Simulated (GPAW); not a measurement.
# Angle-resolved view of the (111) face of fcc Pt (6-atom slab), part 2 of 2

How far below the vacuum do the levels of the (111) face of fcc Pt (6-atom slab) lie, and where along the normal do they sit? Spin–orbit coupling is left out of the bands unless a step names it.

From the literature, measured:
- Work function, clean Pt(111): 5.77 eV (clean metal surface, literature; Literature value cited from prior work). Quoted in “Low-Energy Electron Reflectivity of Graphene on Copper and other Substrates”, 2013, arxiv:1303.2904.
- Core-level shift, Pt 4f7/2 surface component, magnitude of shift to lower binding energy relative to bulk: 0.41 eV (synchrotron XPS, 125 eV photons; clean Pt(111) single crystal, sharp 1x1 LEED). “Site-dependent charge transfer at the Pt(111)-ZnPc interface and the effect of iodine”, 2014, arxiv:1404.7832.
- Core-level shift, Pt 4f7/2 surface component relative to bulk, surface at lower binding energy (clean surface): 0.35 eV (XPS, 200 eV photons; sputtered, oxygen-treated and annealed single crystal; C 1s shows some adsorbed carbon, so the surface may not be perfectly clean). “Upgrade of the SPECIES beamline at the MAX IV Laboratory”, 2021, pmc:7941297.

GPAW 26.7.0; DFT, PBEsol, PAW datasets of GPAW, plane waves, scalar-relativistic.

So far, work function, upper face (eV): step 3 (relaxation) 5.82.

## (4) Bands by layer (continued)

States with weight above 0.08 nearest the zero at K of the zone, within the window kept, -8.0 to 4.0 eV (levels that the program groups as degenerate share a row):

| E (eV) | weight, total | weight, top | weight, middle |
| --- | --- | --- | --- |
| -2.96 | 2.00 | 0.99 | 0.02 |
| -2.89 | 1.00 | 0.49 | 0.01 |
| -2.89 | 1.00 | 0.50 | 0.01 |
| -2.02 | 1.00 | 0.04 | 0.92 |
| -2.01 | 2.00 | 0.54 | 0.92 |
| -1.63 | 2.00 | 0.93 | 0.14 |
| -0.56 | 2.00 | 0.75 | 0.51 |
| -0.42 | 1.00 | 0.41 | 0.18 |
| -0.24 | 2.00 | 0.48 | 1.04 |
| -0.18 | 1.00 | 0.41 | 0.19 |

States with weight above 0.08 nearest the zero at Γ of the zone, within the window kept, -8.0 to 4.0 eV (levels that the program groups as degenerate share a row):

| E (eV) | weight, total | weight, top | weight, middle |
| --- | --- | --- | --- |
| -3.08 | 2.00 | 0.96 | 0.07 |
| -3.04 | 2.00 | 0.93 | 0.14 |
| -2.04 | 1.00 | 0.29 | 0.42 |
| -1.67 | 2.00 | 0.22 | 1.57 |
| -1.59 | 2.00 | 0.74 | 0.52 |
| -1.26 | 2.00 | 0.85 | 0.31 |
| -0.76 | 2.00 | 0.62 | 0.77 |
| -0.23 | 2.00 | 0.95 | 0.11 |
| -0.03 | 1.00 | 0.47 | 0.06 |
| 0.01 | 2.00 | 0.68 | 0.65 |

States with weight above 0.08 nearest the zero at M of the zone, within the window kept, -8.0 to 4.0 eV (levels that the program groups as degenerate share a row):

| E (eV) | weight, total | weight, top | weight, middle |
| --- | --- | --- | --- |
| -0.48 | 1.00 | 0.37 | 0.27 |
| -0.47 | 1.00 | 0.46 | 0.09 |
| -0.06 | 1.00 | 0.29 | 0.42 |
| -0.01 | 1.00 | 0.34 | 0.31 |
| 0.04 | 1.00 | 0.09 | 0.82 |
| 0.12 | 1.00 | 0.30 | 0.41 |
| 0.23 | 1.00 | 0.41 | 0.18 |
| 0.36 | 1.00 | 0.24 | 0.52 |
| 0.57 | 1.00 | 0.50 | 0.00 |
| 0.59 | 1.00 | 0.48 | 0.04 |

The largest force component on a free atom is 0.025 eV/Å, so the atoms are at rest for these settings too.

## (5) Core holes

System of this step: Pt. The cell holds 24 atoms: 24 Pt. Cell: a = 5.546 Å, b = 5.546 Å, c = 27.321 Å, α = 90.0°, β = 90.0°, γ = 60.0°. It derives from Pt. How the cell was made: stoichiometric; both faces alike. Regions: L1, 4 atoms (4 Pt); L2, 4 atoms (4 Pt); L3, 4 atoms (4 Pt); mid, 4 atoms (4 Pt); rest, 8 atoms (8 Pt). Vacuum lies along c.

Core levels are what XPS measures. Each chosen atom gets a core hole in a self-consistent pass of its own, in a cell repeated 2×2×1 to part the hole from its images.

run.py

```python
import json
import numpy as np
from ase import Atoms
from ase.parallel import paropen
from gpaw import GPAW, PW, FermiDirac, Mixer, MixerDif, setup_paths

setup_paths.insert(0, '.')
atoms = Atoms(['Pt', 'Pt', 'Pt', 'Pt', 'Pt', 'Pt', 'Pt', 'Pt', 'Pt', 'Pt', 'Pt', 'Pt', 'Pt', 'Pt', 'Pt', 'Pt', 'Pt', 'Pt', 'Pt', 'Pt', 'Pt', 'Pt', 'Pt', 'Pt'],
              cell=[[5.546262, 0.0, 0.0], [2.773132, 4.803204, 0.0], [0.0, 0.0, 27.321261]],
              scaled_positions=[[0.0, -0.0, 0.707277], [0.0, 0.5, 0.707277], [0.5, -0.0, 0.707277], [0.5, 0.5, 0.707277], [0.166667, 0.166666, 0.62386], [0.166667, 0.666666, 0.62386], [0.666667, 0.166666, 0.62386], [0.666667, 0.666666, 0.62386], [0.333334, 0.333334, 0.541438], [0.333334, 0.833334, 0.541438], [0.833334, 0.333334, 0.541438], [0.833334, 0.833334, 0.541438], [0.0, 0.0, 0.458562], [0.0, 0.5, 0.458562], [0.5, 0.0, 0.458562], [0.5, 0.5, 0.458562], [0.166666, 0.166667, 0.37614], [0.166666, 0.666667, 0.37614], [0.666666, 0.166667, 0.37614], [0.666666, 0.666667, 0.37614], [0.333333, 0.333334, 0.292723], [0.333333, 0.833334, 0.292723], [0.833333, 0.333334, 0.292723], [0.833333, 0.833334, 0.292723]],
              pbc=(True, True, True))
params = dict(mode=PW(420),
              xc='PBEsol',
              kpts={'size': (12, 12, 1), 'gamma': True},
              occupations=FermiDirac(0.05),
              nbands=-8,
              maxiter=200,
              txt='gs.txt',
              mixer=Mixer(0.05, 8, 80))
atoms.calc = calc = GPAW(**params)
atoms.get_potential_energy()
ef = calc.get_fermi_level()
nk, ns = len(calc.get_ibz_k_points()), calc.get_number_of_spins()
out = dict(free=atoms.get_potential_energy(force_consistent=True), ef=ef, nel=calc.get_number_of_electrons(), cell=atoms.cell[:], frac=atoms.get_scaled_positions(wrap=False),
           eig=[[calc.get_eigenvalues(k, s) for k in range(nk)] for s in range(ns)], forces=atoms.get_forces(apply_constraint=False))
out['v'] = calc.get_electrostatic_potential().mean(axis=(0, 1))
out['site_potential'] = calc.get_atomic_electrostatic_potentials()
e0 = out['free'] + calc.get_reference_energy()
out['levels'] = {}
for i in [0, 4, 8, 12]:
    hole = atoms.copy()
    hole.calc = GPAW(**{**params, 'charge': -1, 'txt': f'hole{i}.txt', 'setups': {**params.get('setups', {}), i: 'hole' + params.get('setups', {}).get(atoms[i].symbol, '')}})
    out['levels'][i] = hole.get_potential_energy(force_consistent=True) + hole.calc.get_reference_energy() - e0
    with paropen('out.json', 'w') as f:
        json.dump(out, f, default=lambda a: a.tolist())
```

On the command line:

```console
gpaw-setup -f PBEsol Pt > setup.log
gpaw-setup -f PBEsol --core-hole=4f,1.0 --name=hole Pt > setup.log
OMP_NUM_THREADS=1 mpirun -n 8 gpaw python run.py > run.log
```

Run time: 35 min. Hardware: 8 MPI ranks of Intel Xeon Platinum 8259CL at 2.50GHz (Skylake/Cascade Lake), shared host.

The run was cut off at its time limit.

## (6) Outcome

- work function: 5.80 eV
- states held at the top: -0.23 eV at Γ (47 % on each face); 0.57 eV at M (50 % on each face); 0.59 eV at M (48 % on each face); -2.89 eV at K (50 % on each face)

What this shows: The Fermi level of the (111) face of fcc Pt (6-atom slab) lies 5.80 eV below the vacuum. 6 levels of weight over 0.3 between −3.0 and 3.0 eV at the labelled points keep to the outer layers (over 36 % in the top region, under 6 % in the middle), as surface states do (in so thin a slab a quantum-well level with a node in the middle can look the same); of these the nearest to the zero is at -0.23 eV (Γ). Against experiment, the work function is 5.80 eV here and 5.77 eV measured (quoted in “Low-Energy Electron Reflectivity of Graphene on Copper and other Substrates”, 2013, arxiv:1303.2904), alike to 0.05 eV. Small or evenly spaced maxima in the DOS and spectra can be ripples of the k-mesh or the slab's few quantum-well levels. Spin–orbit coupling is left out, which matters for the heavy atoms here. The slab's own atoms span 11.3 Å, so bulk bands appear as a few quantum-well levels, and states of the two faces can mix.

[Logs are printed without paths, hosts, clocks, repeated set-up lines and the standing remarks that a program may print on its own settings, such as how far it seeks lower states.]

[Hosts, paths, dates, database ids (printed as entryN), source tags and the programs' standing remarks are cut or masked in the printed files.]

[Maps of the electrostatic potential energy from the unnamed code leave out the sawtooth potential of an applied field or a dipole correction, so their vacuum need not be flat; work functions include it.]
